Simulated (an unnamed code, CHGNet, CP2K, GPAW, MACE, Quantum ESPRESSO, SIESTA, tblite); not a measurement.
**CP2K runs on void in ZrH (64 atoms)**

Aim: run void in ZrH (64 atoms) in CP2K and see how near its forces come to a plane-wave reference.

Program: CP2K 2026.2. Level of theory: the method is named at each step. Results are calculated unless marked as measured.

### Step 1. The starting structure

The cell holds 64 atoms: 32 Zr and 32 H. Its edges and angles: a = 9.728 Å, b = 9.728 Å, c = 9.896 Å, α = 90.0°, β = 90.0°, γ = 90.0°. It derives from ZrH (P4_2/mmc (measured, COD)), repeated 3×3×2. P4_2/mmc (COD entry) ZrH (cell 3.243, 3.243, 4.948, 90, 90, 90), 3 x 3 x 2 conventional cells, the 4 Zr, 4 H nearest the centre removed; not relaxed, displaced by a Gaussian of 0.02 Å. Then every atom was moved at random, 0.03 Å r.m.s. a Cartesian component (hydrogen 0.6 of that). Nearest the centre at fractional (0.547, 0.545, 0.519): H55 at 2.75 Å, H41 at 2.82 Å, Zr62 at 3.01 Å, Zr37 at 3.10 Å, H39 at 3.12 Å, H35 at 3.23 Å, Zr43 at 3.41 Å, Zr34 at 3.50 Å.

The yardstick, on the same geometry:

| Item | Value |
| --- | --- |
| method | Kohn-Sham DFT, PBE, PAW, plane waves (unnamed code); cutoff 420 eV, Γ point, fermi-dirac smearing of 0.05 eV; PAW set soft_2 |
| r.m.s. force component | 0.3873 eV/Å |
| longest force | 1.803 eV/Å |
| pressure | -1.421 GPa |
| SCF cycles | 10 |
| time | 12 s on 4 threads of Arm Neoverse V1, shared host |
| CPU time | 42 s |

### Step 2. PBE, DZVP-MOLOPT-SR, 600/50 Ry, diagonalisation

Method: Kohn-Sham DFT, PBE, GTH-PBE pseudopotentials, Gaussian and plane waves, DZVP-MOLOPT-SR-GTH, diagonalisation.

input.inp

```
&GLOBAL
  PROJECT cell
  RUN_TYPE ENERGY_FORCE
  PRINT_LEVEL LOW
&END GLOBAL
&FORCE_EVAL
  METHOD QS
  STRESS_TENSOR ANALYTICAL
  &DFT
    BASIS_SET_FILE_NAME BASIS_MOLOPT
    POTENTIAL_FILE_NAME GTH_POTENTIALS
    &MGRID
      CUTOFF 600
      REL_CUTOFF 50
      NGRIDS 5
    &END MGRID
    &QS
      EPS_DEFAULT 1.0E-12
    &END QS
    &SCF
      SCF_GUESS ATOMIC
      EPS_SCF 5.0E-06
      MAX_SCF 200
      ADDED_MOS 36
      &DIAGONALIZATION
        ALGORITHM STANDARD
      &END DIAGONALIZATION
      &SMEAR ON
        METHOD FERMI_DIRAC
        ELECTRONIC_TEMPERATURE [K] 580
      &END SMEAR
      &MIXING
        METHOD BROYDEN_MIXING
        ALPHA 0.15
        NBROYDEN 12
      &END MIXING
      &PRINT
        &RESTART OFF
        &END RESTART
      &END PRINT
    &END SCF
    &XC
      &XC_FUNCTIONAL PBE
      &END XC_FUNCTIONAL
    &END XC
    &PRINT
      &MULLIKEN ON
      &END MULLIKEN
      &HIRSHFELD ON
        SHAPE_FUNCTION DENSITY
      &END HIRSHFELD
      &MO ON
        EIGENVALUES T
        OCCUPATION_NUMBERS T
        MO_INDEX_RANGE 197 220
        &EACH
          QS_SCF 0
        &END EACH
        ADD_LAST NUMERIC
      &END MO
    &END PRINT
  &END DFT
  &SUBSYS
    &CELL
      A 9.72840 0.00000 0.00000
      B 0.00000 9.72840 0.00000
      C 0.00000 0.00000 9.89600
    &END CELL
    &TOPOLOGY
      COORD_FILE_NAME structure.xyz
      COORD_FILE_FORMAT XYZ
    &END TOPOLOGY
    &KIND Zr
      BASIS_SET DZVP-MOLOPT-SR-GTH-q12
      POTENTIAL GTH-PBE-q12
    &END KIND
    &KIND H
      BASIS_SET DZVP-MOLOPT-SR-GTH-q1
      POTENTIAL GTH-PBE-q1
    &END KIND
  &END SUBSYS
  &PRINT
    &FORCES ON
    &END FORCES
    &STRESS_TENSOR ON
    &END STRESS_TENSOR
  &END PRINT
&END FORCE_EVAL
```

structure.xyz

```xyz
64

Zr 0.01051 1.54292 0.00732
Zr 1.65587 0.04961 2.47172
H 9.72023 9.71955 3.73713
H 9.72509 0.00739 1.25293
Zr 9.71371 1.62367 4.96453
Zr 1.57513 0.02685 7.43506
H 9.71838 0.00749 8.64524
H 0.01644 9.68462 6.24537
Zr 0.05283 4.88405 9.88789
Zr 1.57016 3.29326 2.50972
H 0.01060 3.27876 3.68913
H 9.69328 3.19237 1.25828
Zr 9.71225 4.86994 4.94869
Zr 1.58291 3.23129 7.38281
H 0.02315 3.32128 8.64604
H 0.01226 3.23187 6.19203
Zr 0.01595 8.13985 9.88165
Zr 1.58641 6.50723 2.49864
H 9.67587 6.48787 3.72832
H 9.72451 6.47483 1.21186
Zr 9.64503 8.12584 4.98689
Zr 1.60275 6.48028 7.45723
H 0.01167 6.51628 8.61843
H 0.00671 6.50509 6.18916
Zr 3.22623 1.63904 9.86710
Zr 4.92384 0.00253 2.47905
H 3.23508 0.00496 3.71219
H 3.24121 9.71663 1.24363
Zr 3.22672 1.67611 4.94186
Zr 4.88463 0.02024 7.42398
H 3.21981 9.71702 8.68305
H 3.26660 0.01537 6.14245
Zr 3.25580 4.81176 9.87977
Zr 4.79172 3.18877 2.39740
H 3.24841 3.25123 3.75335
H 3.20726 3.21806 1.16743
Zr 4.82461 3.28100 7.42655
H 3.21893 3.21903 8.68028
H 3.23012 3.23664 6.15818
Zr 3.24724 8.08128 0.00524
H 3.22195 6.50100 3.68319
H 3.23576 6.50392 1.28905
Zr 3.27234 8.02690 4.95483
H 3.24569 6.42269 8.67345
Zr 6.45693 1.58145 0.01395
Zr 8.00219 0.00846 2.48706
H 6.54215 9.69046 3.74791
H 6.45363 9.72285 1.22582
Zr 6.52455 1.62289 4.96047
Zr 8.09325 0.04388 7.42972
H 6.46335 9.69688 8.64346
H 6.53116 0.00564 6.16689
Zr 6.55879 4.82859 9.86829
Zr 8.12292 3.24510 2.50765
H 6.48875 3.26417 3.69378
H 6.41967 3.21426 1.24699
[... 4 atom lines left out ...]
H 6.46112 6.49954 1.21454
Zr 6.50519 8.07399 5.04815
Zr 8.04033 6.56365 7.46821
H 6.53009 6.51034 8.67464
```

Launch:

```
> OMP_NUM_THREADS=2 cp2k.psmp -i input.inp > output.txt
```

Numbers of over 12 decimals in the logs are rounded to 6 here.

Log:

```text
CP2K| version string:                                       CP2K version 2026.2
 CP2K| Input file name                                                 input.inp
 GLOBAL| Basis set file name                                        BASIS_MOLOPT
 GLOBAL| Potential file name                                      GTH_POTENTIALS
 GLOBAL| Run type                                                   ENERGY_FORCE
 GLOBAL| Total number of message passing processes                             1
 GLOBAL| Number of threads for this process                                    2
 TOTAL NUMBERS AND MAXIMUM NUMBERS
  Total number of            - Atomic kinds:                                   2
                             - Atoms:                                         64
                             - Shell sets:                                    64
                             - Shells:                                       352
                             - Primitive Cartesian functions:                384
                             - Cartesian basis functions:                   1152
                             - Spherical basis functions:                    992
  Maximum angular momentum of- Orbital basis functions:                        3
                             - Local part of the GTH pseudopotential:          2
                             - Non-local part of the GTH pseudopotential:      4
 SCF PARAMETERS         Density guess:                                    ATOMIC
                        max_scf:                                             200
                        eps_scf:                                        5.00E-06
                        added MOs                                        36    0
                        Mixing method:                            BROYDEN_MIXING
                                                charge density mixing in g-space
                        Smear method:                                FERMI_DIRAC
                        Electronic temperature [K]:                        580.0
                        Electronic temperature [a.u.]:                  1.84E-03
                        Accuracy threshold:                             1.00E-10
 Extrapolation method: initial_guess
 Number of electrons:                                                        416
 Number of occupied orbitals:                                                208
 Number of molecular orbitals:                                               244
 Number of orbital functions:                                                992
 Number of independent orbital functions:                                    992
 SCF WAVEFUNCTION OPTIMIZATION
  Step     Update method      Convergence         Total energy    Change
     1 NoMix/Diag. 0.15E+00     1.86318543     -1532.0989355232 -1.53E+03
     2 Broy./Diag. 0.15E+00     0.20018107     -1538.3494930351 -6.25E+00
     3 Broy./Diag. 0.15E+00     0.06368327     -1535.8086922359  2.54E+00
     4 Broy./Diag. 0.15E+00     0.05532863     -1531.8988015309  3.91E+00
[...]
18 Broy./Diag. 0.15E+00     0.00000567     -1527.0240703821 -1.02E-04
    19 Broy./Diag. 0.15E+00     0.00000209     -1527.0240787519 -8.37E-06
  *** SCF run converged in    19 steps ***
  Electronic density on regular grids:       -415.9999999999        0.0000000001
  Core density on regular grids:              415.9999999997       -0.0000000003
  Total charge density on r-space grids:       -0.0000000003
  Total charge density g-space grids:          -0.0000000003
  Overlap energy of the core charge distribution:               3.593e-11
  Self energy of the core charge distribution:              -2810.864529
  Core Hamiltonian energy:                                    627.911636
  Hartree energy:                                             857.554478
  Exchange-correlation energy:                               -201.613388
  Electronic entropic energy:                                  -0.012276
  Fermi energy:                                                 0.324103
  Total energy:                                             -1527.024079
  Total energy (extrapolated to T->0):                      -1527.017941
 MO| EIGENVALUES AND OCCUPATION NUMBERS
 MO|
 MO|  Index      Eigenvalue [a.u.]        Eigenvalue [eV]             Occupation
 MO|    197               0.305586               8.315416               1.999916
 MO|    198               0.306849               8.349793               1.999833
 MO|    199               0.309398               8.419149               1.999333
[...]
MO|    219               0.340215               9.257732               0.000310
 MO|    220               0.340974               9.278364               0.000205
 MO| Sum:                                                             416.000000
 MO| E(Fermi):            0.324103 a.u.          8.819284 eV
 !-----------------------------------------------------------------------------!
                     Mulliken Population Analysis
 #  Atom  Element  Kind  Atomic population                           Net charge
       1     Zr       1         11.912738                              0.087262
       2     Zr       1         11.956705                              0.043295
       3     H        2          1.043169                             -0.043169
[...]
63     Zr       1         11.990113                              0.009887
      64     H        2          1.015714                             -0.015714
 # Total charge                            416.000000                  0.000000
 !-----------------------------------------------------------------------------!
 !-----------------------------------------------------------------------------!
                           Hirshfeld Charges
  #Atom  Element  Kind  Ref Charge     Population                    Net charge
      1       Zr     1      12.000         11.859                         0.141
      2       Zr     1      12.000         11.861                         0.139
      3       H      2       1.000          1.138                        -0.138
[...]
63       Zr     1      12.000         11.854                         0.146
     64       H      2       1.000          1.156                        -0.156
  Total Charge                                                            0.001
 !-----------------------------------------------------------------------------!
 ENERGY| Total FORCE_EVAL ( QS ) energy [hartree]          -1527.023893
 FORCES| Atomic forces [hartree/bohr]
 FORCES|   Atom     x               y               z               |f|
 FORCES|      1 -3.64183190E-03  2.25769700E-02  2.68330894E-04   2.28703851E-02
 FORCES|      2 -9.43263674E-03 -2.61245727E-03  4.14029900E-03   1.06274007E-02
 FORCES|      3 -1.40411048E-03  7.12249196E-04 -4.92837218E-03   5.17374888E-03
[...]
FORCES|     63  2.75532446E-03 -4.88854700E-03 -8.45214337E-04   5.67486493E-03
 FORCES|     64 -7.35763877E-03 -5.52833810E-03  2.60070291E-03   9.56352582E-03
 FORCES| Sum    -1.33413872E-05 -1.41535001E-05  4.99255139E-06
 FORCES| Total atomic force                                       2.00808303E-05
 STRESS| Analytical stress tensor [bar]
 STRESS|                        x                   y                   z
 STRESS|      x       -3.01474218593E+04   2.54399937868E+02  -3.01037078162E+03
 STRESS|      y        2.54399937868E+02  -2.69935816805E+04   3.27351221404E+02
 STRESS|      z       -3.01037078162E+03   3.27351221404E+02  -4.12706704080E+03
 STRESS| 1/3 Trace                                            -2.04226901936E+04
```

Banners, paths, timers and routine set-up lines are dropped from the logs unmarked, and long logs keep their key lines alone; longer cuts are marked.

Compared with the plane-wave run:

| Property | Result |
| --- | --- |
| r.m.s. force component | 0.3886 eV/Å |
| r.m.s. difference of force components | 14.35 meV/Å |
| longest difference of force vectors | 84.47 meV/Å |
| force difference over r.m.s. force | 3.704 % |
| slope of forces against the reference's | 1.002 |
| correlation of force components | 0.9993 |
| pressure | -2.042 GPa |
| pressure difference | -0.6209 GPa |

Length of the force difference by element (eV/Å):

```
element  atoms   mean   most
      H     32  0.018  0.085
     Zr     32  0.019  0.070
```

The surroundings of H32, picked at random, nearest first, numbered as they follow in the input and with coordinates relative to it.

| atom | x | y | z | distance (Å) | bonds | Hirshfeld charge (e) | Fx | Fy | Fz (eV/Å) |
| --- | --- | --- | --- | --- | --- | --- | --- | --- | --- |
| H32 | 0.00 | 0.00 | 0.00 | 0.00 | 4 | -0.14 | -0.12 | -0.15 | 0.03 |
| Zr29 | -0.04 | 1.66 | -1.20 | 2.05 | 4 | 0.14 | 0.07 | -0.01 | 0.02 |
| Zr30 | 1.62 | 0.00 | 1.28 | 2.06 | 4 | 0.14 | -0.42 | 0.10 | -0.24 |
| Zr43 | 0.01 | -1.72 | -1.19 | 2.09 | 3 | 0.19 | -0.66 | 0.11 | -0.46 |
| Zr6 | -1.69 | 0.01 | 1.29 | 2.13 | 4 | 0.13 | 1.03 | -0.19 | -0.16 |
| H27 | -0.03 | -0.01 | -2.43 | 2.43 | 4 | -0.14 | 0.23 | -0.28 | 0.37 |
| H31 | -0.05 | -0.03 | 2.54 | 2.54 | 4 | -0.14 | 0.08 | -0.02 | -0.22 |
| H39 | -0.04 | 3.22 | 0.02 | 3.22 | 3 | -0.15 | 0.15 | 0.35 | 0.21 |
| H8 | -3.25 | -0.06 | 0.10 | 3.25 | 4 | -0.14 | -0.26 | 0.28 | -0.30 |
| H52 | 3.26 | -0.01 | 0.02 | 3.26 | 4 | -0.15 | -0.27 | -0.09 | -0.12 |

Forces lie 3.7 % from the reference's.

### Step 3. PBE, TZV2P-MOLOPT (SR for Zr), 600/50 Ry, diagonalisation

Method: Kohn-Sham DFT, PBE, GTH-PBE pseudopotentials, Gaussian and plane waves, TZV2P-MOLOPT-GTH, diagonalisation.

Changes to input.inp since step 2:

```diff
@@ -10,2 +10,3 @@
     BASIS_SET_FILE_NAME BASIS_MOLOPT
+    BASIS_SET_FILE_NAME BASIS_MOLOPT_UCL
     POTENTIAL_FILE_NAME GTH_POTENTIALS
@@ -73,3 +74,3 @@
     &KIND Zr
-      BASIS_SET DZVP-MOLOPT-SR-GTH-q12
+      BASIS_SET TZV2P-MOLOPT-SR-GTH-q12
       POTENTIAL GTH-PBE-q12
@@ -77,3 +78,3 @@
     &KIND H
-      BASIS_SET DZVP-MOLOPT-SR-GTH-q1
+      BASIS_SET TZV2P-MOLOPT-GTH-q1
       POTENTIAL GTH-PBE-q1
```

structure.xyz is that of step 2.

Launch:

```
> OMP_NUM_THREADS=1 mpirun -np 4 cp2k.psmp -i input.inp > output.txt
```

Log:

```text
CP2K| version string:                                       CP2K version 2026.2
 CP2K| Input file name                                                 input.inp
 GLOBAL| Basis set file name                                        BASIS_MOLOPT
 GLOBAL| Potential file name                                      GTH_POTENTIALS
 GLOBAL| Run type                                                   ENERGY_FORCE
 GLOBAL| Total number of message passing processes                             4
 GLOBAL| Number of threads for this process                                    1
 TOTAL NUMBERS AND MAXIMUM NUMBERS
  Total number of            - Atomic kinds:                                   2
                             - Atoms:                                         64
[... lines left out ...]
                        Smear method:                                FERMI_DIRAC
[... lines left out ...]
 Number of electrons:                                                        416
[... lines left out ...]
  Step     Update method    Convergence         Total energy    Change
[... lines left out ...]
  *** SCF run converged in    20 steps ***
[... lines left out ...]
  Fermi energy:                                                 0.322308
  Total energy:                                             -1527.151883
  Total energy (extrapolated to T->0):                      -1527.145644
[... lines left out ...]
 MO| E(Fermi):            0.322308 a.u.          8.770439 eV
[... lines left out ...]
 !-----------------------------------------------------------------------------!
 !-----------------------------------------------------------------------------!
                           Hirshfeld Charges
  #Atom  Element  Kind  Ref Charge     Population                    Net charge
      1       Zr     1      12.000         11.855                         0.145
      2       Zr     1      12.000         11.857                         0.143
      3       H      2       1.000          1.141                        -0.141
[...]
63       Zr     1      12.000         11.851                         0.149
     64       H      2       1.000          1.159                        -0.159
  Total Charge                                                            0.001
 !-----------------------------------------------------------------------------!
 ENERGY| Total FORCE_EVAL ( QS ) energy [hartree]          -1527.151803
 FORCES| Atomic forces [hartree/bohr]
 FORCES|   Atom     x               y               z               |f|
 FORCES|      1 -3.68449150E-03  2.29336815E-02  6.99140446E-05   2.32278737E-02
 FORCES|      2 -9.78230454E-03 -2.57231565E-03  4.15135460E-03   1.09336195E-02
 FORCES|      3 -1.44823040E-03  7.52157799E-04 -5.07377237E-03   5.32975410E-03
[...]
FORCES|     63  2.94295257E-03 -5.07126272E-03 -1.22526829E-03   5.98998813E-03
 FORCES|     64 -8.02251522E-03 -5.59428333E-03  2.24692596E-03   1.00352096E-02
 FORCES| Sum    -1.32859495E-05 -1.41298145E-05  5.19072153E-06
 FORCES| Total atomic force                                       2.00776419E-05
 STRESS| Analytical stress tensor [bar]
 STRESS|                        x                   y                   z
 STRESS|      x       -2.46013179910E+04   2.49118870051E+02  -2.93150542869E+03
 STRESS|      y        2.49118870051E+02  -2.11312218615E+04   4.74412742021E+02
 STRESS|      z       -2.93150542869E+03   4.74412742021E+02   1.57318377569E+03
 STRESS| 1/3 Trace                                            -1.47197853589E+04
```

Compared with the plane-wave run:

```
r.m.s. force component                  : 0.3891 eV/Å
r.m.s. difference of force components   : 4.637 meV/Å
longest difference of force vectors     : 18.61 meV/Å
force difference over r.m.s. force      : 1.197 %
slope of forces against the reference's : 1.005
correlation of force components         : 0.9999
pressure                                : -1.472 GPa
pressure difference                     : -0.0506 GPa
```

Against the first run (3.7 %), the force difference from the reference is 1.2 %, with 1632 basis functions against 992: the larger basis brings the forces nearer.

[end of part 1 of 3]

[Also dropped from logs without a mark: logging warnings of Python, and SIESTA's first energy breakdown and zero terms.]

[Logs are printed without paths, hosts, clocks, repeated set-up lines and the standing remarks that a program may print on its own settings, such as how far it seeks lower states.]

[Hosts, paths, dates, database ids (printed as entryN), source tags and the programs' standing remarks are cut or masked in the printed files.]

[This study's Quantum ESPRESSO runs used version 7.5.]
